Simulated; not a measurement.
# SiC (Moissanite 3C, F-43m): ε0 against volume, fitted and tested on a withheld row

System: SiC (Moissanite 3C, F-43m), 1 C and 1 Si in the cell. From the study “Phonons of SiC (Moissanite 3C, F-43m) against volume”.

Method: DFT LDA, scalar-relativistic, plane waves, PAW; PAW set soft_1. Settings shared by all rows: cutoff 420 eV. The PAW files were made for PBE; the program adapts parts of them to the functional of the run, but their partial waves stay those of PBE, an approximation that was not tested in this session. Only the zone centre was solved, so an instability at another wavevector cannot show here.

Each row is one cell with its response, relaxed at fixed volume as far as symmetry leaves anything free; energies are extrapolated to zero smearing, and E0 is that at rest; shape and atoms are relaxed in each cell where symmetry leaves them free.

The table, with one value held back:

| volume (Å³/atom) | ε0 |
| --- | --- |
| 9.1272 | 9.8202 |
| 9.33 | 9.9123 |
| 9.5328 | 10.0060 |
| 9.7356 | 10.1020 |
| 9.9385 | ? |
| 10.04 | 10.2500 |
| 10.141 | 10.3000 |
| 10.344 | 10.4020 |
| 10.547 | 10.5060 |
| 10.75 | 10.6120 |

What ε0 should the row at volume = 9.9385 Å³/atom hold? Fit a suitable law to the other rows.

**Law.** No simple law fixes how ε0 follows the volume; over a few percent its logarithm is smooth, so a cubic in u = ln(V/10.04) is fitted. In symbols, ln ε0 = c0 + c1 u + c2 u² + c3 u³.

**Fit.** Least squares on 9 rows gives c0 = 2.32726, c1 = 0.482324, c2 = 0.365891 and c3 = 0.220056.

```csv
volume (Å³/atom),ln ε0,computed,fit,computed − fit
9.1272,2.2844,9.8202,9.81998,0.00022
9.33,2.2938,9.9123,9.91220,0.00010
9.5328,2.3032,10.0060,10.00625,-0.00025
9.7356,2.3127,10.1020,10.10217,-0.00017
10.04,2.3273,10.2500,10.24982,0.00018
10.141,2.3321,10.3000,10.29980,0.00020
10.344,2.3420,10.4020,10.40180,0.00020
10.547,2.3519,10.5060,10.50589,0.00011
10.75,2.3620,10.6120,10.61210,-0.00010
```

At u = 0 the slope d ln ε0 / d ln V is 0.482, so ε0 rises as the cell expands.

**Prediction.** At volume = 9.9385 Å³/atom, the fit gives ln ε0 = 2.3224, so the law predicts 10.20009. The computed value is 10.2000, 0.00009 below the prediction (under 0.1 % of it). The row lies between fitted rows, so this is an interpolation.

Measured cost of this study's runs, whether or not they are used above (LDA, SiC, 2 atoms, cutoff 420 eV), all on 4 threads of Arm Neoverse V1, shared host:

| run | k-mesh | runs | wall time |
| --- | --- | --- | --- |
| cell relaxation | 10×10×10 | 1 | 2 s |
| cell relaxation | 12×12×12 | 1 | 2.1 s |
| DFPT phonons and Raman tensors | 12×12×12 | 1 | 29 s |
| SCF | 12×12×12 | 9 | 0.59 to 0.64 s each |
| DFPT phonons | 12×12×12 | 9 | 9.4 to 11 s each |

[Logs are printed without paths, hosts, clocks, repeated set-up lines and the standing remarks that a program may print on its own settings, such as how far it seeks lower states.]

[Hosts, paths, dates, database ids (printed as entryN), source tags and the programs' standing remarks are cut or masked in the printed files.]
